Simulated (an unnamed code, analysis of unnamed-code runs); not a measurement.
# MgH2 (P4_2/mnm):V_H, energy along the line between two charge states (+1/0), part 2 of 2

Aim: the energy curves of two charge states of V_H in MgH2 (P4_2/mnm) along the line between their structures, and what follows for transitions and capture. Model: a cell of 72 host atoms with 1 H taken out, both states relaxed beforehand.

unnamed code; plane-wave PAW DFT, PBEsol; two charge states of a defect supercell on the line between their minima, with what follows for optical transitions and capture.

So far. Step 4 (Configuration-coordinate diagram): ΔQ = 2.546 amu½ Å, ΔR = 0.665 Å, so the mode's mass is 14.7 amu. Point groups read at 0.1 Å tolerance: mm2 (lower state), mm2 (upper state). Step 7 (The coupling): The largest couplings of the defect level to single states of the window: c8 (+2.80 eV) 0.066, c2 (+2.71 eV) 0.015, c7 (+2.73 eV) 0.012, v5 (-2.70 eV) 0.0078, c4 (+2.73 eV) 0.0019.

## 8. Masses of the carriers

A charged centre draws or repels the carrier, by a factor that depends on its mass.

File masses/input.yaml:

```yaml
crystal:
  lattice:
    - [4.4771851529, 0.0, 0.0]
    - [0.0, 4.4771851529, 0.0]
    - [0.0, 0.0, 3.0077406997]
  atoms:
    - { symbol: Mg, position: [0.5, 0.5, 0.5] }
    - { symbol: Mg, position: [0.0, 0.0, 0.0] }
    - { symbol: H, position: [0.6955437503, 0.6955437503, 0.0] }
    - { symbol: H, position: [0.8044562497, 0.1955437503, 0.5] }
    - { symbol: H, position: [0.3044562497, 0.3044562497, 0.0] }
    - { symbol: H, position: [0.1955437503, 0.8044562497, 0.5] }
basis:
  ecutwfc: 420
  xc_grid: 2
hamiltonian:
  xc: pbesol
kpoints:
  mp_grid: { grid: [6, 6, 9] }
scf:
  occupations: { method: fixed }
  n_extra_bands: 6
  self_checks: high
output:
  eigenstates:
    kpoints:
      - [0.153646, 0.15625, -0.067708]
      - [0.17502298, 0.15625, -0.067708]
      - [0.13226902, 0.15625, -0.067708]
      - [0.153646, 0.17762698, -0.067708]
      - [0.153646, 0.13487302, -0.067708]
      - [0.153646, 0.15625, -0.0533471]
      - [0.153646, 0.15625, -0.0820689]
      - [0.398438, 0.398438, -0.5]
      - [0.41981498, 0.398438, -0.5]
      - [0.37706102, 0.398438, -0.5]
      - [0.398438, 0.41981498, -0.5]
      - [0.398438, 0.37706102, -0.5]
      - [0.398438, 0.398438, -0.4856391]
      - [0.398438, 0.398438, -0.5143609]
checkpoint:
  read: "../edges.run"
```

Command:

```console
dft run input.yaml --threads 4 --pin off --max-ram 7536MiB --backend cpu --events-out ev --progress --plain --runs-dir out
```

Wall time 0.5 s (4 threads of Intel Xeon Platinum 8488C (Sapphire Rapids), shared host); peak memory 0.4 GiB.

Second differences of the edge levels at 0.03 Å⁻¹, averaged as inverse masses over directions and degenerate bands, give 0.47 mₑ for electrons and 0.95 mₑ for holes (no spin–orbit coupling). They enter the Sommerfeld factor and the thermal velocity alone.

## 9. Capture of an electron, charge +1 to 0

The curves, the energy released (gap less level) and the coupling give the rate of capture by emission of many phonons. The lines are broadened by 0.8 of the final state's quantum from a parabola through all points (the command fits its own curves, starred points included); the degeneracy counts equivalent final structures from the two point groups; the ions beyond the cell enter as one more mode, at the host's longitudinal optical energy from its linear-response run.

File cc1.electron.yaml:

```yaml
curves:
  runs:
    initial: [cc1.qp1.lm0.4.run, cc1.qp1.l0.run, cc1.qp1.l0.5.run, cc1.qp1.l1.run, cc1.qp1.l1.4.run]
    final: [cc1.q0_M1.lm0.4.run, cc1.q0_M1.l0.run, cc1.q0_M1.l0.5.run, cc1.q0_M1.l1.run, cc1.q0_M1.l1.4.run]
    polar_host:
      electronic_epsilon: 4.18
      static_epsilon: 10.63
      phonon_energy: "134.9 meV"
energy_released: "0.967 eV"
coupling: 5.37e-05
coupling_at: final
degeneracy: 1
carrier:
  effective_mass: 0.473
  charge_ratio: -1
  epsilon: 10.63
temperatures: [150, 300, 350, 500, 600, 700]
broadening: "21.8 meV"
```

Command:

```console
dft capture-carriers cc1.electron.yaml
```

Run time: 0.29 s. Hardware: 4 threads.

The fitted parabolas miss points or take in starred ones, and a rate that needs many phonons depends steeply on them.

## 10. Capture of a hole, charge 0 to +1

The curves, the energy released (the level) and the coupling give the rate of capture by emission of many phonons. The lines are broadened by 0.8 of the final state's quantum from a parabola through all points (the command fits its own curves, starred points included); the degeneracy counts equivalent final structures from the two point groups; the ions beyond the cell enter as one more mode, at the host's longitudinal optical energy from its linear-response run.

File cc1.hole.yaml:

```yaml
curves:
  runs:
    initial: [cc1.q0_M1.lm0.4.run, cc1.q0_M1.l0.run, cc1.q0_M1.l0.5.run, cc1.q0_M1.l1.run, cc1.q0_M1.l1.4.run]
    final: [cc1.qp1.lm0.4.run, cc1.qp1.l0.run, cc1.qp1.l0.5.run, cc1.qp1.l1.run, cc1.qp1.l1.4.run]
    polar_host:
      electronic_epsilon: 4.18
      static_epsilon: 10.63
      phonon_energy: "134.9 meV"
energy_released: "2.506 eV"
coupling: 0.00349
coupling_at: initial
degeneracy: 1
carrier:
  effective_mass: 0.954
  charge_ratio: 0
  epsilon: 10.63
temperatures: [200, 250, 300, 350, 500, 700]
broadening: "24.1 meV"
```

Command:

```console
dft capture-carriers cc1.hole.yaml
```

The job ended after 0.35 s (4 threads).

The same call with one choice changed, at 300 K:

```
                                                                change  C (cm³/s)  ratio to the first
                                                                  none   2.73e-14                   1
                                             no polar mode of the host   1.64e-19              6.0e-6
2.906 eV released, off the level's value on purpose (wrong on purpose)   5.57e-16               0.020
                  a broadening of 0.1 phonon quanta (wrong on purpose)   2.71e-14                0.99
```

The fitted parabolas miss points or take in starred ones, and a rate that needs many phonons depends steeply on them.

## 11. Results

```yaml
level_plus_1_over_0_above_the_valence_top: 2.51 eV
delta_q: 2.55 amu½ Å
relaxation_energy_of_charge_plus_1: 0.70 eV
relaxation_energy_of_charge_0: 0.60 eV
effective_phonon_of_charge_0: 27 meV
huang_rhys_factor_of_charge_0: 22.2
vertical_level_plus_1_to_0: 3.41 eV above the valence top
vertical_level_0_to_plus_1: 1.50 eV above the valence top
coupling_to_the_filled_band_states_v2_v3_v4_v5_v6: 0.0035 eV amu⁻½ Å⁻¹
coupling_to_the_empty_band_states_c1: 5.4e-5 eV amu⁻½ Å⁻¹
```

What this shows: A change of charge +1/0 moves the atoms by ΔQ = 2.55 amu½ Å and the cell's lattice takes up 0.70 eV (charge +1) and 0.60 eV (charge 0). From the lower to the upper state's minimum the largest moves are 0.26 to 0.30 Å, by 3 Mg atoms, 1.9 to 2.0 Å from the defect's centre. From the cell's curves alone, an electron falling from the conduction bottom emits at 0.36 eV, and lifting it back takes 1.66 eV. For 0 to +1, the corrected one-particle levels (2.26 and 0.94 eV) miss the vertical level from total energies (1.50 eV) by up to 0.75 eV; PBEsol's curvature in the occupation and the error of the finite-size corrections both go into that miss. With the corrections the emission is 0.07 eV, not 0.36: the difference comes from what the ions beyond the cell would take up later and the corrections and alignments at the two structures. Along this line the defect level barely couples to the empty band states taken, so the printed electron coefficient (2.0e-12 cm³/s at 300 K) isn't taken as a result: other states of the band, or modes off this line, can couple more. Along this line the defect level barely couples to the filled band states taken, so the printed hole coefficient (2.7e-14 cm³/s at 300 K) isn't taken as a result: other states of the band, or modes off this line, can couple more. The band states that the cell holds at the zone centre lie 1.36 eV farther apart than the gap, either because an edge doesn't fold onto this point or because the defect and the small cell push them apart; a coupling or rate may be that of a state off the edge. One coordinate stands for all modes. Where the curves cross high up or not at all, a rate falls steeply with the energy released, so the functional's gap error can move it by orders of magnitude. Ions beyond the cell can't answer the change of charge, so relaxation energies and S on the line, which come from uncorrected cell energies, are too small in ionic hosts, in small cells by a factor that can pass two. The runs told in this session's steps took 2.2 min of wall time together, on 4 threads. What this leaves open: sampling at the zone centre alone can move energies of charged and open-shell states by tenths of an eV or more in cells of this size; the images are only 9.0 Å apart; PBEsol makes the gap too small and tends to spread out bound carriers.

[Logs are printed without paths, hosts, clocks, repeated set-up lines and the standing remarks that a program may print on its own settings, such as how far it seeks lower states.]

[Hosts, paths, dates, database ids (printed as entryN), source tags and the programs' standing remarks are cut or masked in the printed files.]

[For some hosts the program warned that the k-mesh of the response run may be too coarse for force constants and the static dielectric constant; such warnings are not shown here.]
